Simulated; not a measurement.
# The valence band of BN as photoemission sees it, part 2 of 4

Wanted: projected DOS of BN, weighted into photoemission and X-ray emission spectra, at several levels of theory.

From the literature, measured:
- Band energy, TA(T) phonon-assisted indirect exciton emission line: 5.89 eV (photoluminescence; HPHT-grown crystal; 8 K; phonon-assisted exciton emission line, not the gap; lies below the indirect exciton by a phonon energy). “Spontaneous emission of color centers at 4eV in hexagonal boron nitride under hydrostatic pressure”, 2019, arxiv:1905.07985.
- Band energy, S4 emission line, indirect exciton with LO phonon emission at T point: 5.76 eV (photoluminescence, 6.22 eV excitation; as-exfoliated hBN crystal; 10 K; Phonon-assisted exciton emission line, below the indirect exciton (~5.96 eV) by an LO phonon energy; not the gap; assignment from literature). “Deep-ultraviolet electroluminescence and photocurrent generation in graphene/hBN/graphene heterostructures”, 2021, pmc:8654827.

DFT, PBE, plane-wave PAW, default files, scalar-relativistic (the session's first sound run).

So far: The starting structure; Self-consistent run, DOS and bands.

The database entry behind the starting cell differs from later determinations by our own check (about 0.3 % short, minor phase), so it need not match the best structure at ambient conditions.

**2. Self-consistent run, DOS and bands (continued)**

Electrostatic potential energy in the ac plane at fractional y = 0.333, with atoms of N and B within 0.2 Å of it. With pseudopotentials it is smooth inside the atoms' cores, unlike the true potential.

Ten even steps from '0' (-52 eV) to '9' (10 eV), each cell a mean:
```
9999999999999
9999999999999
9999999888899
9999988655678
8888875210247
8777774000026
8888874100036
8999987544568
9999998877889
9999999999999
9999999999999
9999999999999
9999999999999
9999999999999
9999999999999
9988998755689
8888885200247
8777773000026
8877874100036
8888887544578
9999999988899
9999999999999
9999999999999
9999999999999
```
Columns run along a (2.5 Å; values clipped at the 3rd and 97th percentile), rows up along c (6.6 Å). Atoms in or near the plane, at fractional coordinates: N at (0.67, 0.25), B at (0.67, 0.75).

Valence density in the ac plane at fractional y = 0.333, with atoms of N and B within 0.2 Å of it. It is the smooth field of the valence electrons, not physical close to the nuclei.

Ten even steps from '_' (0.0 e/Å³) to '@' (3.7 e/Å³), each cell a mean:
```
__________________________
__________________________
__________________________
................____......
::::::::::::::..........::
::::::::::::::::..__..::::
::::::::::::::........::::
..........................
__________________________
__________________________
__________________________
__________________________
__________________________
__________________________
______________........____
..______....::--====--::..
::........::==**%%%%##++--
::......::--**@@@@@@@@##==
::........--++%%@@@@%%**--
..______....::==++++==--::
____________............__
__________________________
__________________________
__________________________
```
Columns run along a (2.5 Å), rows up along c (6.6 Å). Atoms in or near the plane, at fractional coordinates: N at (0.67, 0.25), B at (0.67, 0.75).

The spectra weight each projected shell by its atomic cross section (Dirac–Hartree–Slater) and angular factor, for unpolarised light with the analyser at 60° from the beam. Broadening, on top of any smearing of the DOS itself: a Gaussian of 0.6 eV and a Lorentzian of 0.1 eV plus 0.08 times the binding energy (full widths), Fermi edge at 20 K. Curves are cut 10 eV under the photon energy, above any shell that the free atom's threshold puts out of reach, or at the lower edge of the window: 19.3 eV at 60 eV, 19.3 eV at 600 eV, 19.3 eV at 1486.7 eV and 19.3 eV at 8047.8 eV. Dipole terms alone, which is rough above 3 keV; no background, satellites or final-state effects.

Share of each shell in the spectrum's area (%), by photon energy:

| shell | 60 eV | 600 eV | 1486.7 eV | 8047.8 eV |
| --- | --- | --- | --- | --- |
| N 2s | 14.1 | 63.7 | 76.8 | 88.0 |
| N 2p | 73.6 | 24.8 | 12.4 | 2.6 |
| B 2s | 5.2 | 10.2 | 10.3 | 9.3 |
| B 2p | 7.1 | 1.3 | 0.5 | 0.1 |

Cross sections used, in Mb an electron:

| shell | 60 eV | 600 eV | 1486.7 eV | 8047.8 eV |
| --- | --- | --- | --- | --- |
| N 2s | 0.42 | 0.0060 | 5.8e-4 | 4.1e-6 |
| N 2p | 0.61 | 6.8e-4 | 2.8e-5 | 3.6e-8 |
| B 2s | 0.29 | 0.0018 | 1.4e-4 | 7.9e-7 |
| B 2p | 0.12 | 7.6e-5 | 2.4e-6 | 2.6e-9 |

At this lattice the functional leaves a pressure of 5.1 GPa, which widens the bands against the functional's own equilibrium.

**3. With LDA**

This step: DFT, LDA, plane-wave PAW, default files, scalar-relativistic.

The run is repeated with LDA on the same cell, to see how much the levels hang on the functional.

input.yaml reads:

```yaml
crystal:
  lattice:
    - [2.49824, 0.0, 0.0]
    - [-1.24912, 2.1635393048, 0.0]
    - [0.0, 0.0, 6.6357]
  atoms:
    - { symbol: "N", position: [0.6666666667, 0.3333333333, 0.25] }
    - { symbol: "N", position: [0.3333333333, 0.6666666667, 0.75] }
    - { symbol: B, position: [0.6666666667, 0.3333333333, 0.75] }
    - { symbol: B, position: [0.3333333333, 0.6666666667, 0.25] }
kpoints:
  mp_grid: { grid: [12, 12, 4] }
  band_path:
    path:
      - [[0.0, 0.0, 0.0], [0.5, 0.0, 0.0], [0.333333, 0.333333, 0.0], [0.0, 0.0, 0.0], [0.0, 0.0, 0.5], [0.5, 0.0, 0.5], [0.333333, 0.333333, 0.5], [0.0, 0.0, 0.5]]
      - [[0.5, 0.0, 0.5], [0.5, 0.0, 0.0]]
      - [[0.333333, 0.333333, 0.5], [0.333333, 0.333333, 0.0]]
    npoints: 10
scf:
  occupations: { method: fermi_dirac, width: 0.02 }
  n_extra_bands: 12
hamiltonian:
  xc: lda
  pseudopotentials: { kind: paw }
output:
  forces: true
  stress: true
  dos:
    projected: true
    de: 0.05
    e_range: [-36, 12]
    nscf_kmesh: { grid: [24, 24, 8] }
  fatbands: true
```

Started as:

```
$ dft run input.yaml --threads 2 --pin off --max-ram 4096MiB --backend cpu --events-out ev --progress --plain --runs-dir out
```

Numbers of over 12 decimals in the logs are rounded to 6 here.

Log:

```text
[...]
Crystal: 4 atoms, lattice volume = 35.866 Å³
Basis set: ecut = 420 eV, 689 PW (Γ)
Bands: 20, of which v1, the nominal top of the filled ones, is band 8 counted from 1 (7 counted from 0)
Symmetry: 24 space group operations
[...]
k-points: 57 of 576
[...]
SCF iter   1: F=—  HF=-1052.694729 eV  |F-HF|=—  |Δ(HF+E_count)|=         —  Δρ=8.59e-3  dr2=2.41e-2  ethr=1.77e-3  ⟨swp⟩=5.3  Hψ=5077  notcnv=0  defer=104
[...]
SCF iter   6: F=-1052.688534 eV  HF=-1052.688534 eV  |F-HF|=4.03e-9  |Δ(HF+E_count)|=   2.05e-8  Δρ=8.92e-6  dr2=8.23e-9  ethr=6.25e-10  ⟨swp⟩=8.2  Hψ=4777  notcnv=0
SCF 1 converged in 6 iterations: F = -1052.688534 eV  dr2 = 8.23e-9
[...]
NSCF: frozen V_eff on 93 k-points
[...]
SCF converged after 6 iterations
Free energy (F): -1052.688534 eV
[...]
Internal energy: -1052.688534 eV  (E = F + TS)
E sigma→0 (E₀):  -1052.688534 eV
Fermi energy:    6.572906 eV
[...]
--- Stress (GPa, compression-positive) ---
       -4.134542       0.000000       0.000000
       -0.000000      -4.134542      -0.000000
        0.000000      -0.000000      -0.553575
  P = ⅓ Tr σ = -2.9409 GPa (-29.409 kbar)
--- Band table (eV; the first three rows and the last of 57) ---
  k-point 0: bands = [... 4 lower, 3.1788, 3.1788, 3.2167, 3.2167, 9.4564, 14.5645, 16.0223, 16.0223, ... 8 higher]
  k-point 1: bands = [... 4 lower, 3.1846, 3.1846, 3.2106, 3.2106, 10.1763, 13.6949, 16.0408, 16.0408, ... 8 higher]
  k-point 2: bands = [... 4 lower, 3.1971, 3.1971, 3.1971, 3.1971, 11.8786, 11.8786, 16.0847, 16.0847, ... 8 higher]
  k-point 56: bands = [... 4 lower, -2.5520, -2.5520, 4.5055, 4.5055, 9.0286, 9.0286, 16.1436, 16.1436, ... 8 higher]
```

It took 7.4 s on 2 threads of AMD EPYC 7R43, shared host; peak memory 0.41 GiB; 14 s of CPU time.

Numbers from this step:

| Item | Value |
| --- | --- |
| free energy | -1052.6885 eV |
| Fermi energy | 6.573 eV |
| pressure | -2.941 GPa |
| gap on the k-mesh | 4.102 eV |
| share of occupied states in no projected shell | 0.0048 of the occupied states in the window |
| gap on the path | 4.055 eV |
| least direct gap on the path | 4.523 eV |
| valence top on path | 0.0473 eV |

The electronic bands at the labelled points (eV, zero at the valence-band maximum; v1 is the highest filled band, c1 the lowest empty one):

```
    point     v4     v3     v2     v1    c1     c2
        Γ  -1.33  -1.33  -1.29  -1.29  4.95  10.06
  halfway  -4.70  -2.97  -2.92  -2.69  6.79   8.66
        M  -4.17  -4.10  -1.49  -0.43  4.10   5.55
  halfway  -5.49  -5.42  -1.04  -0.17  4.36   5.38
        K  -7.05  -7.05  -0.09  -0.09  4.75   4.75
  halfway  -4.17  -3.93  -3.88  -2.24  7.46   8.29
        Γ  -1.33  -1.33  -1.29  -1.29  4.95  10.06
  halfway  -1.32  -1.32  -1.29  -1.29  5.67   9.19
        A  -1.31  -1.31  -1.31  -1.31  7.37   7.37
  halfway  -3.78  -3.78  -2.94  -2.94  8.01   8.01
        L  -4.14  -4.14  -0.94  -0.94  4.59   4.59
  halfway  -5.46  -5.46  -0.56  -0.56  4.66   4.66
        H  -7.06  -7.06   0.00   0.00  4.52   4.52
  halfway  -3.92  -3.92  -3.27  -3.27  7.83   7.83
        A  -1.31  -1.31  -1.31  -1.31  7.37   7.37
jump to L  -4.14  -4.14  -0.94  -0.94  4.59   4.59
  halfway  -4.16  -4.11  -1.32  -0.57  4.19   5.21
        M  -4.17  -4.10  -1.49  -0.43  4.10   5.55
jump to H  -7.06  -7.06   0.00   0.00  4.52   4.52
  halfway  -7.05  -7.05  -0.04  -0.04  4.64   4.64
        K  -7.05  -7.05  -0.09  -0.09  4.75   4.75
```

Of the projections kept (N s, N p, B s, B p, not projected), the largest for each band there; the rest of the weight can lie on other orbitals:

| point | v4 | v3 | v2 | v1 | c1 | c2 |
| --- | --- | --- | --- | --- | --- | --- |
| Γ | N p 0.77 | N p 0.77 | N p 0.78 | N p 0.78 | not projected 0.40 | B p 0.48 |
| M | N p 0.66 | N p 0.66 | N p 0.77 | N p 0.94 | B p 0.90 | B p 0.75 |
| K | N p 0.70 | N p 0.70 | N p 0.96 | N p 0.96 | B p 0.96 | B p 0.96 |
| Γ | N p 0.77 | N p 0.77 | N p 0.78 | N p 0.78 | not projected 0.40 | B p 0.48 |
| A | N p 0.77 | N p 0.77 | N p 0.77 | N p 0.77 | not projected 0.32 | not projected 0.32 |
| L | N p 0.66 | N p 0.66 | N p 0.85 | N p 0.85 | B p 0.81 | B p 0.81 |

The electronic bands as a text plot (rows in eV, shown from -8.0 to 10.1 only):

```
    9.7 |++++                +++++
    8.9 |    +              +     +
    8.2 |                  +          ++              +++
    7.4 |     ++          ++       +++  +                ++
    6.7 |    + +         +  +            +           +
    5.9 |  ++   +       ++   +    +       +         +
    5.2 |++      +++++ ++     ++++         +       +        ++
    4.4 |       ++++++++                    +++++++        ++++++
    3.7 |
    2.9 |
    2.2 |
    1.4 |
    0.7 |
   -0.1 |        ********                      ****           ***
   -0.8 |       *  *** * *                 ****    *       ***
   -1.6 |**    ****     * *   ********    *         *    ** **
   -2.3 | *****          * * **      **  *           *  **
   -3.1 |  *****          * **        ***             ***
   -3.8 |**** ****         *  ***      * ****         **   ***
   -4.6 |    *    *       * *    **   *      *       * **
   -5.3 |   **     *     * * *     *** *      *     * *  **
   -6.1 |***  *     *   * *   *****     *      *   *
   -6.8 |      *     ***                 *      ***  *        ***
   -7.6 |             * **                         **          **
         Γ       M    K         Γ  A        L    H        A|LM|HK
```

Side by side:

```
                         quantity  this run  base run  difference
             gap on the path (eV)    4.0548    4.2516      -0.197
least direct gap on the path (eV)    4.5231    4.6636      -0.140
           gap on the k-mesh (eV)    4.1021    4.2946      -0.193
```

The two runs differ clearly in the gap on the path: 4.05 eV against 4.25 eV.

At this level the gap is 4.05 eV on the path.

**4. A hybrid functional**

This step: DFT, HSE06, plane-wave PAW, default files, scalar-relativistic.

Exact exchange corrects much of the semilocal gap error, at a far higher cost.

input.yaml, the sections that differ from step 3:

```yaml
kpoints:
  mp_grid: { grid: [12, 12, 4] }
hamiltonian:
  xc: hse06
  pseudopotentials: { kind: paw }
output:
  forces: true
  dos:
    projected: true
    de: 0.05
    e_range: [-36, 12]
    method: { smearing: { sigma: 0.15, scheme: gaussian } }
# crystal, scf: as in step 3
```

Log:

```text
[...]
Crystal: 4 atoms, lattice volume = 35.866 Å³
Basis set: ecut = 420 eV, 689 PW (Γ), exchange–correlation on 36×36×90 points (8 copies of the dense FFT grid, shifted against one another)
Bands: 20, of which v1, the nominal top of the filled ones, is band 8 counted from 1 (7 counted from 0)
Symmetry: 24 space group operations
[...]
k-points: 57 of 576
[...]
SCF iter   1: F=—  HF=-1084.798623 eV  |F-HF|=—  |Δ(HF+E_count)|=         —  Δρ=1.52e-3  dr2=2.53e-4  ethr=1.77e-3  ⟨swp⟩=2.1  Hψ=7975  notcnv=0
[...]
SCF iter   2: F=-1084.799987 eV  HF=-1084.799625 eV  |F-HF|=3.62e-4  |Δ(HF+E_count)|=   1.00e-3  Δρ=7.33e-4  dr2=4.08e-5  ethr=1.58e-6  ⟨swp⟩=4.0  Hψ=2394  notcnv=0  defer=9
SCF 1 stopped early in 2 iterations: F = -1084.799987 eV  dr2 = 4.08e-5
[...]
Exchange kernel: α = 0.2500, screened, ω = 0.2079 Å⁻¹, Wigner–Seitz truncation, v(0) = 1046.9193 eV·Å³, q-mesh 12×12×4, nearest image of the exchange supercell L = 26.54 Å, pair-density grid 15×15×32, without the augmentation charges, whose exchange is taken in its separable form by FFT convolution over the k-point mesh (sized by the pseudopotential files, 15×15×45 at the most), smooth part of the exact exchange by density-matrix convolution
Frozen-core exchange: fock
SCF iter   1: F=—  HF=-1085.040232 eV  |F-HF|=—  |Δ(HF+E_count)|=         —  Δρ=7.76e-3  dr2=1.41e-2  ethr=2.55e-6  ⟨swp⟩=7.2  Hψ=5500  notcnv=0
[...]
SCF iter   6: F=-1085.040339 eV  HF=-1085.040339 eV  |F-HF|=4.48e-8  |Δ(HF+E_count)|=   4.17e-6  Δρ=3.44e-5  dr2=1.75e-6  ethr=9.01e-8  ⟨swp⟩=2.3  Hψ=1639  notcnv=0
SCF 2 stopped early in 6 iterations: F = -1085.040339 eV  dr2 = 1.75e-6
[...]
hybrid outer 1: dexx = +6.050e-3 eV, tail = 1.29e-5 eV
[...]
Frozen-core exchange: fock
SCF iter   1: F=—  HF=-1085.040425 eV  |F-HF|=—  |Δ(HF+E_count)|=         —  Δρ=4.47e-5  dr2=4.38e-7  ethr=4.04e-7  ⟨swp⟩=4.9  Hψ=2998  notcnv=0
[...]
SCF iter   2: F=-1085.040425 eV  HF=-1085.040425 eV  |F-HF|=9.31e-9  |Δ(HF+E_count)|=   1.09e-7  Δρ=1.06e-5  dr2=1.76e-8  ethr=2.61e-9  ⟨swp⟩=3.0  Hψ=1891  notcnv=0
SCF 3 converged in 2 iterations: F = -1085.040425 eV  dr2 = 1.76e-8
  Residual-converged pass: ⟨swp⟩=3.0  Hψ=1870  notcnv=0  max |occ|·‖R‖ = 6.6e-6 eV (tolerance 6.7e-6 eV)  dr2=1.75e-8  dr2_onsite=1.84e-9  max |Δocc| = 0.0e0
hybrid outer 2: dexx = +1.359e-7 eV, tail = 4.20e-8 eV, Δε = 2.04e-3 eV (about 1.30e-4 eV left of the loop's levels)
hybrid SCF converged: 2 outer / 8 inner (+2 warm-up), last move |dexx| = 1.36e-7 eV, tail = 4.20e-8 eV
Stability not checked: this state was not tested for a lower state beside it, because the functional holds exact exchange (a hybrid, or Hartree-Fock), whose exchange loop this test does not read (fock_operator; see scf.lower_state_search)
Free energy (F): -1085.040425 eV
Frozen-core exchange: fock
[...]
Internal energy: -1085.040425 eV  (E = F + TS)
E sigma→0 (E₀):  -1085.040425 eV
Fermi energy:    6.795816 eV
[...]
--- Band table (eV; the first three rows and the last of 57) ---
  k-point 0: bands = [... 4 lower, 2.4069, 2.4069, 2.4479, 2.4479, 10.4186, 16.0516, 17.3573, 17.3573, ... 8 higher]
  k-point 1: bands = [... 4 lower, 2.4130, 2.4130, 2.4417, 2.4417, 11.1695, 14.9973, 17.3775, 17.3775, ... 8 higher]
  k-point 2: bands = [... 4 lower, 2.4270, 2.4270, 2.4270, 2.4270, 12.9832, 12.9832, 17.4262, 17.4262, ... 8 higher]
  k-point 56: bands = [... 4 lower, -3.9843, -3.9843, 3.9784, 3.9784, 10.0527, 10.0527, 17.3107, 17.3107, ... 8 higher]
```

Wall time 43 s (2 threads); peak memory 2.3 GiB; 82 s of CPU time.

Numbers from this step:

```
free energy                                    : -1085.0404 eV
Fermi energy                                   : 6.796 eV
gap on the k-mesh                              : 5.606 eV
share of occupied states in no projected shell : 0.0051 of the occupied states in the window
```

The two runs compared:

| quantity | this run | base run | difference |
| --- | --- | --- | --- |
| gap on the k-mesh (eV) | 5.6055 | 4.2946 | 1.31 |

The two runs differ clearly in the gap on the k-mesh: 5.61 eV against 4.29 eV.

(Continued in part 3 of 4.)

[Logs are printed without paths, hosts, clocks, repeated set-up lines and the standing remarks that a program may print on its own settings, such as how far it seeks lower states.]

[Hosts, paths, dates, database ids (printed as entryN), source tags and the programs' standing remarks are cut or masked in the printed files.]

[Maps of the electrostatic potential energy from the program leave out the sawtooth potential of an applied field or a dipole correction, so their vacuum need not be flat; work functions include it.]

[Peak lists hold at most the 14 tallest peaks of each spectrum; further lines can be left out.]
